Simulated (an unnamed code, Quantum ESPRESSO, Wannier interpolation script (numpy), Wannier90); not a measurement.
# FeNi3 in the unnamed code and in Quantum ESPRESSO with Wannier90, part 2 of 2

The same cell of FeNi3 goes through two programs. Which numbers are robust?

unnamed code, and Quantum ESPRESSO with Wannier90; PBE, plane waves, spinors with spin–orbit coupling; Wannier interpolation.

So far. Step 4 (Berry-phase sums): On the meshes from coarse to fine the Hall conductivity along the spin axis at 300 K reads 348, -39 and 278 S/cm. The last step changes it by about 114 %, so the sum is not converged. Step 5 (The state with spin–orbit coupling, Quantum ESPRESSO): The run ends ferromagnetic, in the typed pattern.

## 8. Subspace and localisation

Level of this step: PBE plane-wave DFT on spinors with spin-orbit coupling, PseudoDojo norm-conserving fully relativistic potentials; Wannier functions (Wannier90).

Wannier90 first disentangles the subspace, then fixes the gauge.

Contents of w.win:

```
num_wann = 72
num_bands = 146
exclude_bands = 1-32
dis_win_max = 72.49
dis_froz_max = 21.6
dis_num_iter = 200
dis_conv_tol = 1e-7
dis_mix_ratio = 0.8
num_iter = 200
conv_tol = 1e-6
conv_window = 4
num_print_cycles = 50
guiding_centres = true
spinors = true
spn_formatted = true
write_u_matrices = true
begin projections
f=0.000000,0.000000,0.000000:s;p;d
f=0.000000,0.500000,0.500000:s;p;d
f=0.500000,0.000000,0.500000:s;p;d
f=0.500000,0.500000,0.000000:s;p;d
end projections
begin unit_cell_cart
ang
 3.54500000 0.00000000 0.00000000
 0.00000000 3.54500000 0.00000000
 0.00000000 0.00000000 3.54500000
end unit_cell_cart
begin atoms_frac
Fe 0.00000000 0.00000000 0.00000000
Ni 0.00000000 0.50000000 0.50000000
Ni 0.50000000 0.00000000 0.50000000
Ni 0.50000000 0.50000000 0.00000000
end atoms_frac
mp_grid = 4 4 4
begin kpoints
 0.0000000000 0.0000000000 0.0000000000
 0.0000000000 0.0000000000 0.2500000000
 0.0000000000 0.0000000000 0.5000000000
 ... (the rest of the uniform mesh)
end kpoints
```

Command:

```
$ OMP_NUM_THREADS=1 mpirun -n 8 wannier90.x w > wannier90.out
```

The log of the run:

```text
[excerpt: banners, tables of k-points and intermediate centres left out]
                                    SYSTEM
                                    ------
                              Lattice Vectors (Ang)
                    a_1     3.545000   0.000000   0.000000
                    a_2     0.000000   3.545000   0.000000
                    a_3     0.000000   0.000000   3.545000
                   Unit Cell Volume:      44.55010  (Ang^3)
                        Reciprocal-Space Vectors (Ang^-1)
                    b_1     1.772408   0.000000   0.000000
[...]
 All done: wannier90 exiting
```

Numbers from this step:

```yaml
gauge_invariant_spread: 36.21 Å²
diagonal_spread: 0.001625 Å²
off_diagonal_spread: 10.13 Å²
total_spread: 46.34 Å²
```

Interpolated by postw90 (geninterp) along a path through the zone, the model misses the run's bands near the Fermi energy by 11 meV r.m.s. (101 meV at most).

## 9. Interpolation on dense meshes

The same sums are made on Wannier90's model.

A script takes Wannier90's subspace and gauge as they are, with no iterations of its own, and reads the exact spin matrices. Pairs of states closer than 0.02 eV are damped in the spin and orbital sums (the key broadening serves the optics alone). Meshes are rounded to multiples of the Wannier mesh, and the results are averaged over the point group, which imposes its zeros and equalities. The key l_leaves_out drops the listed p shells from the orbital operator. Vectors are given as (σ_yz, σ_zx, σ_xy). The axis is that of the majority spin, which the programs print as a positive magnetization (up less down electrons); the magnetic moment of electrons points against their spin, so papers that count along it give the other sign.

Contents of berry.in:

```
seed = w
model = wannier90
reduce_mesh = true
fermi_energy = 18.60232
temperature = 300
threads = 8
electrons = 38
moments = 1.725 1.725 1.725  0.409 0.409 0.409  0.409 0.409 0.409  0.409 0.409 0.409
meshes = 20 20 20  40 40 40  60 60 60
outer_window = 9.24 72.49
frozen_window = 9.24 21.6
l_leaves_out = 2 5 8 11  # p shells of the metals
broadening = 0.1
plane = -0.5 -0.5 -0.0  1 0 0  0 1 0
plane_points = 61
node_window = 0.2
node_mesh = 10
```

Command:

```
$ python berry.py berry.in
```

The log of the run:

```text
Wannier interpolation of Berry-phase quantities

 bands 146, functions 72, k-points 64 (4 4 4), neighbours 6
 states in the outer window: 136 to 144; frozen: 44 to 48
 subspace: Omega_I = 36.2069 A^2 [...]; least singular value of the projections 2.76e-01; [...]; share on the trial orbitals 0.9763
 total spread 46.3388 A^2
   n      centre (A)                     spread (A^2)
   1   -0.0366   -0.1142   -0.5649     0.7721
   2   -0.0625    0.5953    0.0454     0.7761
   3   -0.0186   -0.0921    0.5669     0.7675
   4   -0.0061    0.0296    0.5285     0.7566
   5   -0.5517    0.0249    0.0111     0.7581
   6   -0.4510    0.0060    0.0084     0.7247
[...]
sums are averaged over 12 operations of the point group (6 with time reversal)
 Fermi level of the model for 38 electrons at 300 K: 18.6111 eV (+9 meV from the typed one)
 model ready after 30 s

 anomalous Hall conductivity at the Fermi level (S/cm)
   mesh            T = 0: yz          zx          xy    |  T: yz          zx          xy       seconds   points summed
   20   20   20         79.9        79.9        79.9  |        71.5        71.5        71.5      31.7      8000
   40   40   40        118.1       118.1       118.1  |       103.8       103.8       103.8      29.5      7424
   60   60   60        161.4       161.4       161.4  |        58.8        58.8        58.8      83.7     22016
 mesh 20 20 20: spin Hall z:xy x:yz y:zx    1229.3    1229.3    1229.3; orbital    1356.5    1356.5    1356.5; Nernst  -0.727  -0.727  -0.727
 mesh 40 40 40: spin Hall z:xy x:yz y:zx    1160.4    1160.4    1160.4; orbital    1348.4    1348.4    1348.4; Nernst  -0.969  -0.969  -0.969
 mesh 60 60 60: spin Hall z:xy x:yz y:zx    1141.7    1141.7    1141.7; orbital    1345.3    1345.3    1345.3; Nernst   0.051   0.051   0.051
 largest part removed by the averaging on the shifted mesh 20 20 20 (noise of model and mesh): ahc 137, shc 253, ohc 23

 at the Fermi level, T = 300 K: states below 38.000, density of states 3.397 /eV a cell
 anomalous Nernst conductivity yz zx xy (A/(m K)):     0.051     0.051     0.051
 plasma energies xx yy zz (eV):    5.686    5.686    5.686
 spin moment of the model (muB):    2.857    2.857    2.857
 orbital moment about the atoms (muB):   0.1150   0.1150   0.1150
 spin Hall conductivity ((hbar/e) S/cm); rows current, columns field
   x         0.0     -444.8      444.8
           509.6      -12.7     1141.7
          -509.6    -1141.7       12.7
   y        12.7     -509.6    -1141.7
           444.8        0.0     -444.8
          1141.7      509.6      -12.7
   z       -12.7     1141.7      509.6
         -1141.7       12.7     -509.6
          -444.8      444.8        0.0
 orbital (atom-centred) Hall conductivity ((hbar/e) S/cm); rows current, columns field
   x         0.0       -9.8        9.8
            18.6       -5.1     1345.3
           -18.6    -1345.3        5.1
   y         5.1      -18.6    -1345.3
             9.8        0.0       -9.8
          1345.3       18.6       -5.1
   z        -5.1     1345.3       18.6
         -1345.3        5.1      -18.6
            -9.8        9.8        0.0
[...]
curvature map on 61 x 61 points: largest |Omega| x y z (A^2)      826.0      785.4      128.5

 touching points of neighbouring bands within 0.2 eV: 18 found (66 s; the search isn't exhaustive)
    k (fractional)              lower band  E-EF (eV)  Chern number
  -0.4879  -0.4878  -0.4876       41       0.089       +1
   0.1114   0.0112   0.0136       35      -0.033       -1
   0.0106   0.1112   0.0143       35      -0.032       -1
   0.0123   0.0102   0.1113       35      -0.031       -1
   0.0774  -0.0221   0.0753       35      -0.005 line or unresolved
   0.0752   0.0771  -0.0319       35      -0.016 line or unresolved
  -0.0304   0.0763   0.0744       35      -0.008 line or unresolved
  -0.4786  -0.4787   0.4146       38      -0.123 line or unresolved
   0.4997  -0.2779  -0.4402       38      -0.085 line or unresolved
  -0.5000   0.4407  -0.2691       38      -0.067 line or unresolved
  -0.2210  -0.4173   0.4998       38      -0.134 line or unresolved
   0.1805  -0.4999  -0.4003       38      -0.180 line or unresolved
  -0.4386   0.2653  -0.5000       38      -0.073 line or unresolved
   0.4417  -0.4457   0.4433       38       0.063 line or unresolved
  -0.4242  -0.5000  -0.0213       38       0.075 line or unresolved
   0.4578  -0.4592   0.4045       38       0.043       +1
   0.4208   0.4999  -0.2053       38      -0.090 line or unresolved
  -0.4998  -0.2249   0.4203       38      -0.120 line or unresolved

 done after 282 s
```

Elapsed: 4.7 min, on 8 threads; peak memory 1 GiB.

The model follows the run's bands within 1.5 eV of the Fermi energy to 11 meV r.m.s. and 101 meV at worst, inside the 50 and 400 meV that were set as limits.

On the meshes from coarse to fine the Hall conductivity along the spin axis at 300 K reads 124, 180 and 102 S/cm. The last step changes it by about 77 %, so the sum is not converged.

## 10. The two chains compared

Potentials: norm-conserving in the unnamed code, norm-conserving in Quantum ESPRESSO (the same PseudoDojo files). Cutoffs 1070 and 1129.3 eV, self-consistent meshes 6×6×6 and 6×6×6, smearing 0.05 and 0.05 eV.

| quantity | unnamed code | Quantum ESPRESSO |
| --- | --- | --- |
| Hall conductivity along the spin axis (S/cm) | 278 | 102 |
| miss along the path near the Fermi energy, r.m.s. (eV) | 0.006252 | 0.0112 |

The runs together, line yz. The anomalous Hall conductivity, yz by shift of the Fermi energy, zero at the neutral filling:

| shift of the Fermi energy (eV) | unnamed code (S/cm) | Quantum ESPRESSO (S/cm) |
| --- | --- | --- |
| -1.50 | -291 | -358 |
| -1.40 | -277 | -237 |
| -1.30 | 42.9 | 45.3 |
| -1.20 | -484 | -481 |
| -1.10 | -1155 | -1098 |
| -1.00 | -1789 | -1720 |
| -0.90 | -1373 | -1374 |
| -0.80 | -363 | -785 |
| -0.65 | -181 | -170 |
| -0.55 | -508 | -476 |
| -0.45 | -382 | -256 |
| -0.35 | -306 | -259 |
| -0.25 | -189 | -209 |
| -0.15 | -148 | -82.8 |
| -0.05 | 215 | 88.2 |
| 0.00 | 160 | 58.8 |
| 0.05 | 149 | 63.4 |
| 0.15 | 8.6 | 126 |
| 0.25 | 436 | 111 |
| 0.35 | -371 | -448 |
| 0.45 | -465 | -440 |
| 0.55 | 330 | 120 |
| 0.65 | -139 | -166 |
| 0.80 | 217 | 423 |
| 0.90 | -17.7 | -6.7 |
| 1.00 | 59.5 | -62 |
| 1.10 | 206 | -105 |
| 1.20 | 872 | 185 |
| 1.30 | 217 | 206 |
| 1.40 | 89.8 | 257 |
| 1.50 | 51.8 | 286 |

## 11. Summary of results

```
Hall conductivity along the spin axis, unnamed          : 278 S/cm
Hall conductivity along the spin axis, Quantum ESPRESSO : 102 S/cm
```

What this shows: The Hall conductivities, 278 and 102, differ by 63 % of the larger, which lies inside the last mesh step of the sums (317), so no difference between the programs is shown. In doubt for the unnamed code: the Hall value (not converged in the mesh; on the coarsest mesh the averaging over the point group removed a part that isn't small against it). A shift of the Fermi energy by ±0.1 eV moves the largest component of the unnamed-code model between 73.1 and 215 S/cm, so doping, disorder or another functional can change it much. In doubt for Quantum ESPRESSO: the Hall value (not converged in the mesh; on the coarsest mesh the averaging over the point group removed a part that isn't small against it). Over the scan the two curves (yz) lie furthest apart at a shift of 1.20 eV (872 against 185), which is 38 % of the larger curve's peak. Both models are summed by one script on like meshes, so this tests the states and the Wannier functions, not the sum. The spin operators differ too: projected for the unnamed code, exact for Quantum ESPRESSO. postw90, at 0 K, on coarse meshes and at the typed Fermi energy, gives a Hall vector of (57, 79, 47) S/cm on 16×16×16; sums at 0 K on such meshes scatter, so these are rough checks. The self-consistent runs give net moments of 4.94 and 4.94 μB a cell. No headline spin Hall value is taken, since the listed components don't have their spin along these moments. Only the intrinsic part is computed; wherever there are carriers, scattering adds side-jump and skew parts of either sign. The typed magnetic state was kept; it was not shown to be the lowest, and a real sample may order otherwise.

[Logs and program files are shortened in this print: banners, set-up blocks, solver, clock and traceback lines can be left out without a mark of their own.]

[Logs are printed without paths, hosts, clocks, repeated set-up lines and the standing remarks that a program may print on its own settings, such as how far it seeks lower states.]

[Hosts, paths, dates, database ids (printed as entryN), source tags and the programs' standing remarks are cut or masked in the printed files.]

[Where a cell is said to come from a database of computed structures, the database is the Materials Project.]

[Lattice constants of own cells that a recipe calls measured were typed without a cited source.]

[This study's Quantum ESPRESSO runs used version 7.5.]
